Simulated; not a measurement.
# K2MgS2 (model structure): convergence and level of theory in optics, part 2 of 2

How far do the settings move the optical read-outs of K2MgS2 (model structure)? The structure is a model built here, which may or may not match a known phase. It was built so: All Ni replaced by Mg and O replaced by S in the I4/mmm structure of K2NiO2.

DFT, PBE, plane-wave PAW, default files, scalar-relativistic, independent-particle optical response without local fields.

So far, electronic dielectric constant ε∞, mean over x, y and z (by symmetry where fewer were run): step 3 (spectrum) 3.77.

### 6. All-electron LAPW

The same functional with all electrons and no frozen core.

This step: DFT, PBE, all-electron LAPW, scalar-relativistic, independent-particle optical response without local fields.

The input, input.yaml:

```yaml
crystal:
  lattice:
    - [-2.2917583312, 2.2917583312, 8.2864050954]
    - [2.2917583312, -2.2917583312, 8.2864050954]
    - [2.2917583312, 2.2917583312, -8.2864050954]
  atoms:
    - { symbol: K, position: [0.3313500401, 0.3313500401, 0.0] }
    - { symbol: K, position: [0.6686499599, 0.6686499599, 0.0] }
    - { symbol: S, position: [0.1363014474, 0.1363014474, 0.0] }
    - { symbol: S, position: [0.8636985526, 0.8636985526, 0.0] }
    - { symbol: Mg, position: [0.0, 0.0, 0.0] }
kpoints:
  mp_grid: { grid: [7, 7, 7] }
scf:
  occupations: { method: fixed }
hamiltonian:
  xc: pbe
  pseudopotentials: { kind: all_electron, lapw: {} }
output:
  optics:
    e_range: [0, 22]
    de: 0.05
    sigma: 0.1
    nscf_kmesh: { grid: [10, 10, 10] }
    bands: { spectra_wanted_up_to: 22 }
```

On the command line:

```bash
$ dft run input.yaml --threads 4 --pin off --max-ram 8192MiB --backend cpu --events-out ev --progress --plain --runs-dir out
```

Numbers of over 12 decimals in the logs are rounded to 6 here.

Output:

```text
[...]
Crystal: 5 atoms, lattice volume = 174.086 Å³
Basis set: ecut = 297.767998 eV, 2051 PW (Γ), FFT grids on a1+a3, a2+a3, a3, exchange–correlation at level 2
Bands: 44, of which v1, the nominal top of the filled ones, is band 36 counted from 1 (35 counted from 0)
[...]
k-points: 40 of 343
[...]
SCF 1 converged in 14 iterations: F = -59951.138114 eV  dr2 = 2.10e-13
[...]
SCF converged after 14 iterations
Free energy (F): -59951.138114 eV
[...]
Fermi energy:    2.052900 eV
[...]
(head of the table of spectra)
# eps_inf(xx yy zz) = 3.502872 3.502872 4.283394
# eps_inf_bands = summed_not_served
# eps_inf_summed_bands(xx yy zz) = 3.502872 3.502872 4.283394
# eps_inf_relative_error = 0.0002
# f_sum_n_eff(xx yy zz) = 31.279683 31.279683 31.575963 of n_electrons = 72.000000
# n_bands = 131
# n_bands_set_by = photon_energy
# valid_up_to_ev = 33.355894
# evaluated_top_ev = 382.350000
```

It took 2.5 min on 4 threads of AMD EPYC 7R43, shared host; peak memory 2 GiB.

Numbers from this step:

```
electronic dielectric constant ε∞, mean over x, y and z (by symmetry where fewer were run) : 3.763
least direct gap on the mesh                                                               : 1.612 eV
bands summed                                                                               : 131
spectra valid up to                                                                        : 33.36 eV
electrons in the f-sum                                                                     : 31.28
```

The sum runs over mesh points 0.19 Å⁻¹ apart with no interpolation, so peaks are partly noise of the mesh and static values carry its error.

The Im ε, E ∥ x or y has structure finer than the step of the table below, so its rows give means over 0.5 eV, whole bins alone (the curve runs from 0 to 22 eV). Peaks (eV: height): base run 2.45: 1.59, 4.90: 3.56, 5.90: 3.30, 6.85: 5.44, 20.85: 1.56; all-electron LAPW 2.45: 1.66, 4.90: 3.66, 6.85: 5.41, 8.70: 3.65, 20.75: 1.65.

The runs together, line E ∥ x or y. Im ε, E ∥ x or y against photon energy; means over each step:

```
photon energy (eV)  base run  all-electron LAPW
               1.0         0                  0
               1.5    0.0500             0.0693
               2.0     0.997              0.968
               2.5      1.48               1.47
               3.0      1.02               1.05
               3.5     0.603              0.585
               4.0     0.993              0.981
               4.5      1.53               1.52
               5.0      3.26               3.22
               5.5      2.97               3.05
               6.0      2.88               2.90
               6.5      3.20               3.13
               7.0      4.40               4.44
               7.5      3.15               3.15
               8.0      2.79               2.76
               8.5      3.12               3.18
               9.0      2.71               2.65
               9.5      1.61               1.62
              10.0     0.969              0.971
              10.5     0.639              0.646
              11.0     0.564              0.547
              11.5     0.633              0.644
              12.0     0.973              0.976
              12.5     0.742              0.737
              13.0     0.482              0.494
              13.5     0.508              0.510
              14.0     0.744              0.735
              14.5     0.370              0.365
              15.0     0.238              0.240
              15.5     0.215              0.221
              16.0     0.246              0.246
              16.5     0.300              0.293
              17.0     0.302              0.311
              17.5     0.383              0.373
              18.0     0.610              0.616
              18.5     0.455              0.457
              19.0     0.611              0.607
              19.5     0.552              0.549
              20.0     0.792              0.799
              20.5      1.17               1.17
              21.0      1.47               1.47
              21.5      1.14               1.15
```

ε∞ goes from 3.77 to 3.76 and the least direct gap stays at 1.61 eV, at 2.0 times the base run's time. This run lacks the estimate for the higher bands; the summed bands alone gave 3.76 in the other. Part of this change is the error of a sum at mesh points without interpolation, not the method.

### 7. Runs side by side

Times are for 4 threads of AMD EPYC 7R43, shared host. The series side by side:

```csv
no.,run,"electronic dielectric constant ε∞, mean over x, y and z (by symmetry where fewer were run)",least direct gap on the mesh (eV),time,memory (GiB)
1,spectrum,3.773,1.609,77 s,3.3
2,"sum at the mesh points, 10×10×10 (k not converged)",3.773,1.609,35 s,1.6
3,norm-conserving files,3.777,1.611,7.1 min,6.1
4,all-electron LAPW (k not converged),3.763,1.612,2.5 min,2.0
```

### 8. Results

```yaml
electronic_dielectric_constant_eps_infinity_mean_over_x_y_and_z_by_symmetry_where_fewer_were_run_independent_particles: 3.77
absorption_onset_first_axis_alpha_over_1e4_cm_minus1_or_the_direct_gap_if_that_lies_higher: 1.71 eV
main_peak_of_im_epsilon_first_axis: 6.84 eV
photocurrent_from_vertical_transitions_in_a_film_500_nm_thick_on_a_perfect_mirror_two_passes_am1p5g_no_front_reflection_all_carriers_collected: 22.6 mA/cm²
```

What this shows: ε∞ changes by under 1 % in “norm-conserving files”, “sum at the mesh points, 10×10×10” and “all-electron LAPW”. The absorption coefficient passes 10⁴ cm⁻¹ at 1.71 eV, inside the visible range. Excitons and phonon-assisted transitions are missing, and so are local fields; PBE gaps are as a rule too small, which pulls the onset down and ε∞ up. In the base run ε includes the program's bounded estimate of what the bands above those summed add. The cell grew by 21 % in the relaxation, which can come from the guessed start or, where layers or molecules are weakly bound, from the missing dispersion term; a larger cell lowers ε.

[Logs are printed without paths, hosts, clocks, repeated set-up lines and the standing remarks that a program may print on its own settings, such as how far it seeks lower states.]

[Hosts, paths, dates, database ids (printed as entryN), source tags and the programs' standing remarks are cut or masked in the printed files.]
